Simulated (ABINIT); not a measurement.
**Bi2Se3 (Paraguanajuatite): changed settings of a GW run in ABINIT**

Aim: change inputs of a GW run on Bi2Se3 (Paraguanajuatite) and see what moves.

Method: PBE and many-body steps on it, plane waves, in ABINIT 10.8.3.

## (1) The structure

Symmetry: R-3m, No. 166, trigonal system. The conventional cell has a = 4.143 Å, b = 4.143 Å, c = 28.636 Å, α = 90.00°, β = 90.00°, γ = 120.00°. Bi has 6 Se at 2.85 to 3.07 Å nearest. Nearest to Se lie 6 Bi at 3.07 Å. Nearest to Se lie 3 Bi at 2.85 Å. Farther neighbours and most contacts between anions are not listed.

The cell and positions come from the Crystallography Open Database and are kept as given unless a step says otherwise. Spin-orbit coupling is left out unless a step names it.

## (2) Screening, 4×4×4 mesh, 90 bands, screening to 87.1 eV

This step: ABINIT 10.8.3; RPA screening on PBE, plane waves, norm-conserving pseudopotentials.

The RPA dielectric matrix is built and inverted for each q.

run.abi

```
acell 3*1.0 Angstrom
rprim 
  2.071500000006 1.195981082602 9.545333333304
  -2.071500000006 1.195981082602 9.545333333304
  0.000000000000 -2.391962165288 9.545333333293
ntypat 2
znucl 83 34
natom 5
typat 1 1 2 2 2
xred 
  0.400800000000 0.400800000000 0.400800000000
  0.599200000000 0.599200000000 0.599200000000
  0.000000000000 0.000000000000 0.000000000000
  0.211700000000 0.211700000000 0.211700000000
  0.788300000000 0.788300000000 0.788300000000
pp_dirpath "pseudos"
pseudos "Bi.upf, Se.upf"
ecut 39
ngkpt 4 4 4
nshiftk 1
shiftk 0 0 0
kptopt 1
chksymbreak 0
istwfk *1
occopt 1
irdwfk 1
optdriver 3
nband 90
ecuteps 3.2
inclvkb 2
awtr 1
symchi 1
indata_prefix "in"
outdata_prefix "out"
tmpdata_prefix "tmp"
gwmem 10
```

Started as:

```sh
OMP_NUM_THREADS=2 mpirun -n 4 abinit run.abi > log
```

The log of the run:

```text
.Version 10.8.3 of ABINIT. v10.8.2 released Aug 2026.

 Symmetries : space group R-3 m (#166); Bravais hR (rhombohedral)
[... echo of the input left out ...]
== DATASET  1 ==================================================================
-   mpi_nproc: 4, omp_nthreads: 2 (-1 if OMP is not activated)

--- !DatasetInfo
iteration_state: {dtset: 1, }
dimensions: {natom: 5, nkpt: 13, mband: 90, nsppol: 1, nspinor: 1, nspden: 1, mpw: 11164, }
cutoff_energies: {ecut:  39.0, pawecutdg:  -1.0, }
electrons: {nelect:   7.80000000E+01, charge:   0.00000000E+00, occopt:   1.00000000E+00, tsmear:   1.00000000E-02, }

 SCREENING: Calculation of the susceptibility and dielectric matrices

 Based on a program developped by R.W. Godby, V. Olevano, G. Onida, and L. Reining.
 Incorporated in ABINIT by V. Olevano, G.-M. Rignanese, and M. Torrent.
.Using double precision arithmetic ; gwpc =  8

[... cell and pseudopotentials left out ...]
--------------------------------------------------------------------------------

 ==== K-mesh for the wavefunctions ====
 Number of points in the irreducible wedge :    13
[... list of points left out ...]
 Together with 12 symmetry operations and time-reversal symmetry
 yields    64 points in the full Brillouin Zone.

 ==== Q-mesh for the screening function ====
 Number of points in the irreducible wedge :    13
[... list of points left out ...]
 Together with 12 symmetry operations and time-reversal symmetry
 yields    64 points in the full Brillouin Zone.

 setmesh: FFT mesh size selected  =    72x   72x   72
          total number of points  =       373248

 vcoul_init : cutoff-mode = AUXILIARY_FUNCTION
 q-points for optical limit:   1
     1)      0.000010    0.000020    0.000030

- screening: taking advantage of time-reversal symmetry
- Maximum band index for partially occupied states nbvw = 39
- Remaining bands to be divided among processors   nbcw = 51
- Number of bands treated by each node ~12

 Number of electrons calculated from density =   78.0000; Expected =   78.0000
 average of density, n =  0.081460
 r_s =    1.4311
 omega_plasma =   27.5314 [eV]

 calculating chi0 at frequencies [eV] :
  1    0.000000E+00    0.000000E+00
  2    0.000000E+00    2.753143E+01

--------------------------------------------------------------------------------
  q-point number  1        q = ( 0.000000, 0.000000, 0.000000) [r.l.u.]
--------------------------------------------------------------------------------
[... chi0 elements left out ...]
 For q-point:  0.000010 0.000020 0.000030
  dielectric constant =  26.2453
  dielectric constant without local fields =  29.9326

  Average fulfillment of the sum rule on Im[epsilon] for q-point    1 :     38.74  [%]
[... wings left out ...]
  q-point number  2        q = ( 0.250000, 0.000000, 0.000000) [r.l.u.]
--------------------------------------------------------------------------------
[... chi0 elements left out ...]
  Average fulfillment of the sum rule on Im[epsilon] for q-point    2 :     43.13  [%]

 [... 11 further q-points ...]
```

Elapsed: 40 min, on 4 MPI ranks of AMD EPYC 7B13 (Zen 3), shared host; peak memory 2.1 GiB.

Numbers from this step:

| Property | Result |
| --- | --- |
| ε∞ with local fields, on this mesh, along the program's q direction | 26.25 |
| the same without local fields | 29.93 |
| plasma frequency | 27.53 eV |
| plane waves in the screening matrix | 273 |

Local fields lower ε∞ by 12 %.

## (3) Base

The self-energy is evaluated for the states that the input lists, and the levels follow from it, in one-shot runs by the linearised quasiparticle equation.

This step: G0W0 on PBE, plane waves, norm-conserving pseudopotentials.

run.abi, as its differences from that of step 2:

```diff
@@ -26,8 +26,15 @@
 irdwfk 1
-optdriver 3
+optdriver 4
 nband 90
+gwcalctyp 0
+ecutsigx 39
+symsigma 1
+nkptgw 1
+kptgw 
+  0.0000000000 0.0000000000 0.0000000000
+bdgw 
+  37 42
 ecuteps 3.2
-inclvkb 2
-awtr 1
-symchi 1
+irdscr 1
+ppmodel 1
 indata_prefix "in"
@@ -35,2 +42,2 @@
 tmpdata_prefix "tmp"
-gwmem 10
+gwmem 00
```

Started as:

```sh
OMP_NUM_THREADS=1 mpirun -n 8 abinit run.abi > log
```

The log of the run:

```text
.Version 10.8.3 of ABINIT. v10.8.2 released Aug 2026.

 Symmetries : space group R-3 m (#166); Bravais hR (rhombohedral)
[... echo of the input left out ...]
== DATASET  1 ==================================================================
-   mpi_nproc: 8, omp_nthreads: 1 (-1 if OMP is not activated)

--- !DatasetInfo
iteration_state: {dtset: 1, }
dimensions: {natom: 5, nkpt: 13, mband: 90, nsppol: 1, nspinor: 1, nspden: 1, mpw: 11164, }
cutoff_energies: {ecut:  39.0, pawecutdg:  -1.0, }
electrons: {nelect:   7.80000000E+01, charge:   0.00000000E+00, occopt:   1.00000000E+00, tsmear:   1.00000000E-02, }

 SIGMA: Calculation of the GW corrections

 Based on a program developped by R.W. Godby, V. Olevano, G. Onida, and L. Reining.
 Incorporated in ABINIT by V. Olevano, G.-M. Rignanese, and M. Torrent.
.Using double precision arithmetic ; gwpc =  8

[... cell and pseudopotentials left out ...]
--------------------------------------------------------------------------------

 ==== K-mesh for the wavefunctions ====
 Number of points in the irreducible wedge :    13
[... list of points left out ...]
 Together with 12 symmetry operations and time-reversal symmetry
 yields    64 points in the full Brillouin Zone.

 ==== Q-mesh for screening function ====
 Number of points in the irreducible wedge :    13
[... list of points left out ...]
 Together with 12 symmetry operations and time-reversal symmetry
 yields    64 points in the full Brillouin Zone.

 vcoul_init : cutoff-mode = AUXILIARY_FUNCTION
 q-points for optical limit:   1
     1)      0.000010    0.000020    0.000030
 setmesh: FFT mesh size selected  =   108x  108x  108
          total number of points  =      1259712

 Number of electrons calculated from density =   78.0000; Expected =   78.0000
 average of density, n =  0.081460
 r_s =    1.4311
 omega_plasma =   27.5314 [eV]

 === KS Band Gaps ===
  >>>> For spin  1
   Minimum direct gap =   0.2240 [eV], located at k-point      :   0.0000  0.0000  0.0000
   Fundamental gap    =   0.2240 [eV], Top of valence bands at :   0.0000  0.0000  0.0000
                                       Bottom of conduction at :   0.0000  0.0000  0.0000
 SIGMA fundamental parameters:
 PLASMON POLE MODEL  1
 number of plane-waves for SigmaX                11025
 number of plane-waves for SigmaC and W            273
 number of plane-waves for wavefunctions         11025
 number of bands                                    90
 number of independent spin polarizations            1
 number of spinorial components                      1
 number of k-points in IBZ                          13
 number of q-points in IBZ                          13
 number of symmetry operations                      12
 number of k-points in BZ                           64
 number of q-points in BZ                           64
 number of frequencies for dSigma/dE                 9
 frequency step for dSigma/dE [eV]                0.25
 number of omega for Sigma on real axis              0
 max omega for Sigma on real axis  [eV]           0.00
 zcut for avoiding poles [eV]                     0.10

 EPSILON^-1 parameters (SCR file):
 dimension of the eps^-1 matrix on file            273
 dimension of the eps^-1 matrix used               273
 number of plane-waves for wavefunctions         11025
 number of bands                                    90
 number of q-points in IBZ                          13
 number of frequencies                               2
 number of real frequencies                          1
 number of imag frequencies                          1

 matrix elements of self-energy operator (all in [eV])

 Perturbative Calculation

--- !SelfEnergy_ee
iteration_state: {dtset: 1, }
kpoint     : [   0.000,    0.000,    0.000, ]
spin       : 1
KS_gap     :    0.224
QP_gap     :    0.495
Delta_QP_KS:    0.271
data: !SigmaeeData |
     Band     E0 <VxcDFT>   SigX SigC(E0)      Z dSigC/dE  Sig(E)    E-E0       E
       37   3.264 -13.414 -16.932   2.849   0.773  -0.293 -13.932  -0.517   2.746
       38   3.264 -13.414 -16.932   2.849   0.773  -0.293 -13.932  -0.517   2.746
       39   4.471 -13.781 -15.930   1.662   0.779  -0.284 -14.160  -0.379   4.092
       40   4.695 -11.110  -9.190  -2.055   0.800  -0.250 -11.218  -0.108   4.587
       41   5.863 -11.382  -8.966  -2.411   0.796  -0.256 -11.378   0.004   5.866
       42   5.863 -11.382  -8.966  -2.411   0.796  -0.256 -11.378   0.004   5.866

== END DATASET(S) ==============================================================
================================================================================

 -outvars: echo values of variables after computation  --------
           etotal      0.0000000000E+00
            nband          90
             nkpt          13
          spgroup         166
 [... the other variables as echoed above ...]

 Calculation completed.
```

Elapsed: 46 s, on 8 MPI ranks; peak memory 5.8 GiB; 6.1 min of CPU time.

This step gave:

```yaml
g0w0_gap_on_the_points_computed: 0.4950 eV
starting_gap_on_the_mesh: 0.2239 eV
k_of_the_valence_top: 0, 0, 0
k_of_the_conduction_bottom: 0, 0, 0
z_at_the_valence_top: 0.779
z_at_the_conduction_bottom: 0.8
least_direct_g0w0_gap_on_the_computed_points: 0.4950 eV
```

The gap on the mesh goes from 0.22 eV to 0.50 eV, a correction of +0.27 eV.

## (4) Broadening of the poles

run.abi, as its differences from that of step 3:

```diff
@@ -39,2 +39,3 @@
 ppmodel 1
+zcut 0.5 eV
 indata_prefix "in"
```

The log of the run:

```text
.Version 10.8.3 of ABINIT. v10.8.2 released Aug 2026.

 Symmetries : space group R-3 m (#166); Bravais hR (rhombohedral)
[... echo of the input left out ...]
== DATASET  1 ==================================================================
-   mpi_nproc: 8, omp_nthreads: 1 (-1 if OMP is not activated)

--- !DatasetInfo
iteration_state: {dtset: 1, }
dimensions: {natom: 5, nkpt: 13, mband: 90, nsppol: 1, nspinor: 1, nspden: 1, mpw: 11164, }
cutoff_energies: {ecut:  39.0, pawecutdg:  -1.0, }
electrons: {nelect:   7.80000000E+01, charge:   0.00000000E+00, occopt:   1.00000000E+00, tsmear:   1.00000000E-02, }

 SIGMA: Calculation of the GW corrections

 Based on a program developped by R.W. Godby, V. Olevano, G. Onida, and L. Reining.
 Incorporated in ABINIT by V. Olevano, G.-M. Rignanese, and M. Torrent.
.Using double precision arithmetic ; gwpc =  8

[... cell and pseudopotentials left out ...]
--------------------------------------------------------------------------------

 ==== K-mesh for the wavefunctions ====
 Number of points in the irreducible wedge :    13
[... list of points left out ...]
 Together with 12 symmetry operations and time-reversal symmetry
 yields    64 points in the full Brillouin Zone.

 ==== Q-mesh for screening function ====
 Number of points in the irreducible wedge :    13
[... list of points left out ...]
 Together with 12 symmetry operations and time-reversal symmetry
 yields    64 points in the full Brillouin Zone.

 vcoul_init : cutoff-mode = AUXILIARY_FUNCTION
 q-points for optical limit:   1
     1)      0.000010    0.000020    0.000030
 setmesh: FFT mesh size selected  =   108x  108x  108
          total number of points  =      1259712

 Number of electrons calculated from density =   78.0000; Expected =   78.0000
[...]
number of k-points in BZ                           64
 number of q-points in BZ                           64
 number of frequencies for dSigma/dE                 9
 frequency step for dSigma/dE [eV]                0.25
 number of omega for Sigma on real axis              0
 max omega for Sigma on real axis  [eV]           0.00
 zcut for avoiding poles [eV]                     0.50

 EPSILON^-1 parameters (SCR file):
 dimension of the eps^-1 matrix on file            273
 dimension of the eps^-1 matrix used               273
 number of plane-waves for wavefunctions         11025
 number of bands                                    90
 number of q-points in IBZ                          13
 number of frequencies                               2
 number of real frequencies                          1
 number of imag frequencies                          1

 matrix elements of self-energy operator (all in [eV])

 Perturbative Calculation

--- !SelfEnergy_ee
iteration_state: {dtset: 1, }
kpoint     : [   0.000,    0.000,    0.000, ]
spin       : 1
KS_gap     :    0.224
QP_gap     :    0.495
Delta_QP_KS:    0.271
data: !SigmaeeData |
     Band     E0 <VxcDFT>   SigX SigC(E0)      Z dSigC/dE  Sig(E)    E-E0       E
       37   3.264 -13.414 -16.932   2.849   0.773  -0.293 -13.932  -0.517   2.746
       38   3.264 -13.414 -16.932   2.849   0.773  -0.293 -13.932  -0.517   2.746
       39   4.471 -13.781 -15.930   1.662   0.779  -0.283 -14.160  -0.379   4.092
       40   4.695 -11.110  -9.190  -2.055   0.800  -0.250 -11.218  -0.108   4.587
       41   5.863 -11.382  -8.966  -2.411   0.796  -0.256 -11.378   0.004   5.866
       42   5.863 -11.382  -8.966  -2.411   0.796  -0.256 -11.378   0.004   5.866

== END DATASET(S) ==============================================================
================================================================================

 -outvars: echo values of variables after computation  --------
           etotal      0.0000000000E+00
            nband          90
             nkpt          13
          spgroup         166
 [... the other variables as echoed above ...]

 Calculation completed.
```

It took 45 s on 8 MPI ranks; peak memory 5.9 GiB; 6 min of CPU time.

Numbers from this step:

```
G0W0 gap on the points computed              : 0.4950 eV
starting gap on the mesh                     : 0.2239 eV
k of the valence top                         : 0, 0, 0
k of the conduction bottom                   : 0, 0, 0
Z at the valence top                         : 0.779
Z at the conduction bottom                   : 0.8
least direct G0W0 gap on the computed points : 0.4950 eV
```

Against G0W0 in ABINIT (4×4×4 mesh, 90 bands, screening to 87.1 eV, Godby-Needs plasmon pole), the gap moves by +0.000 eV.

## (5) Scissors in G

run.abi, as its differences from that of step 4:

```diff
@@ -39,3 +39,3 @@
 ppmodel 1
-zcut 0.5 eV
+mbpt_sciss 0.5 eV
 indata_prefix "in"
```

The log of the run:

```text
.Version 10.8.3 of ABINIT. v10.8.2 released Aug 2026.

 Symmetries : space group R-3 m (#166); Bravais hR (rhombohedral)
[... echo of the input left out ...]
== DATASET  1 ==================================================================
-   mpi_nproc: 8, omp_nthreads: 1 (-1 if OMP is not activated)

--- !DatasetInfo
iteration_state: {dtset: 1, }
dimensions: {natom: 5, nkpt: 13, mband: 90, nsppol: 1, nspinor: 1, nspden: 1, mpw: 11164, }
cutoff_energies: {ecut:  39.0, pawecutdg:  -1.0, }
electrons: {nelect:   7.80000000E+01, charge:   0.00000000E+00, occopt:   1.00000000E+00, tsmear:   1.00000000E-02, }

 SIGMA: Calculation of the GW corrections

 Based on a program developped by R.W. Godby, V. Olevano, G. Onida, and L. Reining.
 Incorporated in ABINIT by V. Olevano, G.-M. Rignanese, and M. Torrent.
.Using double precision arithmetic ; gwpc =  8

[... cell and pseudopotentials left out ...]
--------------------------------------------------------------------------------

 ==== K-mesh for the wavefunctions ====
 Number of points in the irreducible wedge :    13
[... list of points left out ...]
 Together with 12 symmetry operations and time-reversal symmetry
 yields    64 points in the full Brillouin Zone.

 ==== Q-mesh for screening function ====
 Number of points in the irreducible wedge :    13
[... list of points left out ...]
 Together with 12 symmetry operations and time-reversal symmetry
 yields    64 points in the full Brillouin Zone.

 vcoul_init : cutoff-mode = AUXILIARY_FUNCTION
 q-points for optical limit:   1
     1)      0.000010    0.000020    0.000030
 setmesh: FFT mesh size selected  =   108x  108x  108
          total number of points  =      1259712

 Number of electrons calculated from density =   78.0000; Expected =   78.0000
[...]
number of q-points in BZ                           64
 number of frequencies for dSigma/dE                 9
 frequency step for dSigma/dE [eV]                0.25
 number of omega for Sigma on real axis              0
 max omega for Sigma on real axis  [eV]           0.00
 zcut for avoiding poles [eV]                     0.10
 scissor energy [eV]                              0.50

 EPSILON^-1 parameters (SCR file):
 dimension of the eps^-1 matrix on file            273
 dimension of the eps^-1 matrix used               273
 number of plane-waves for wavefunctions         11025
 number of bands                                    90
 number of q-points in IBZ                          13
 number of frequencies                               2
 number of real frequencies                          1
 number of imag frequencies                          1

 matrix elements of self-energy operator (all in [eV])

 Perturbative Calculation

--- !SelfEnergy_ee
iteration_state: {dtset: 1, }
kpoint     : [   0.000,    0.000,    0.000, ]
spin       : 1
KS_gap     :    0.224
QP_gap     :    0.531
Delta_QP_KS:    0.307
data: !SigmaeeData |
     Band     E0 <VxcDFT>   SigX SigC(E0)      Z dSigC/dE  Sig(E)    E-E0       E
       37   3.264 -13.414 -16.932   2.880   0.775  -0.291 -13.909  -0.494   2.769
       38   3.264 -13.414 -16.932   2.880   0.775  -0.291 -13.909  -0.494   2.769
       39   4.471 -13.781 -15.930   1.707   0.782  -0.280 -14.126  -0.345   4.126
       40   4.695 -11.110  -9.190  -2.091   0.802  -0.247 -11.148  -0.038   4.657
       41   5.863 -11.382  -8.966  -2.442   0.798  -0.253 -11.301   0.080   5.943
       42   5.863 -11.382  -8.966  -2.442   0.798  -0.253 -11.301   0.080   5.943

== END DATASET(S) ==============================================================
================================================================================

 -outvars: echo values of variables after computation  --------
           etotal      0.0000000000E+00
            nband          90
             nkpt          13
          spgroup         166
 [... the other variables as echoed above ...]

 Calculation completed.
```

Elapsed: 47 s, on 8 MPI ranks; peak memory 5.9 GiB.

This step gave:

```
G0W0 gap on the points computed              : 0.5310 eV
starting gap on the mesh                     : 0.2239 eV
k of the valence top                         : 0, 0, 0
k of the conduction bottom                   : 0, 0, 0
Z at the valence top                         : 0.782
Z at the conduction bottom                   : 0.802
least direct G0W0 gap on the computed points : 0.5310 eV
```

(Continued in part 2 of 3.)

[Paths, hosts, dates, memory and timing lines, banners, echoed tables and standing remarks are left out of the program output.]

[Logs are printed without paths, hosts, clocks, repeated set-up lines and the standing remarks that a program may print on its own settings, such as how far it seeks lower states.]

[Runs of the session that timed out or met a known fault of the program may be left out.]

[Hosts, paths, dates, database ids (printed as entryN), source tags and the programs' standing remarks are cut or masked in the printed files.]

[G0W0 gaps are taken among the corrected bands and points alone; a level outside them can change the order at an edge.]

[Where the unnamed code stands beside ABINIT at settings called matched, ABINIT's density can come from a denser mesh and the files from another edition; pairs whose starting gaps differed by over 0.03 eV were left out, so agreement reads better than it is.]
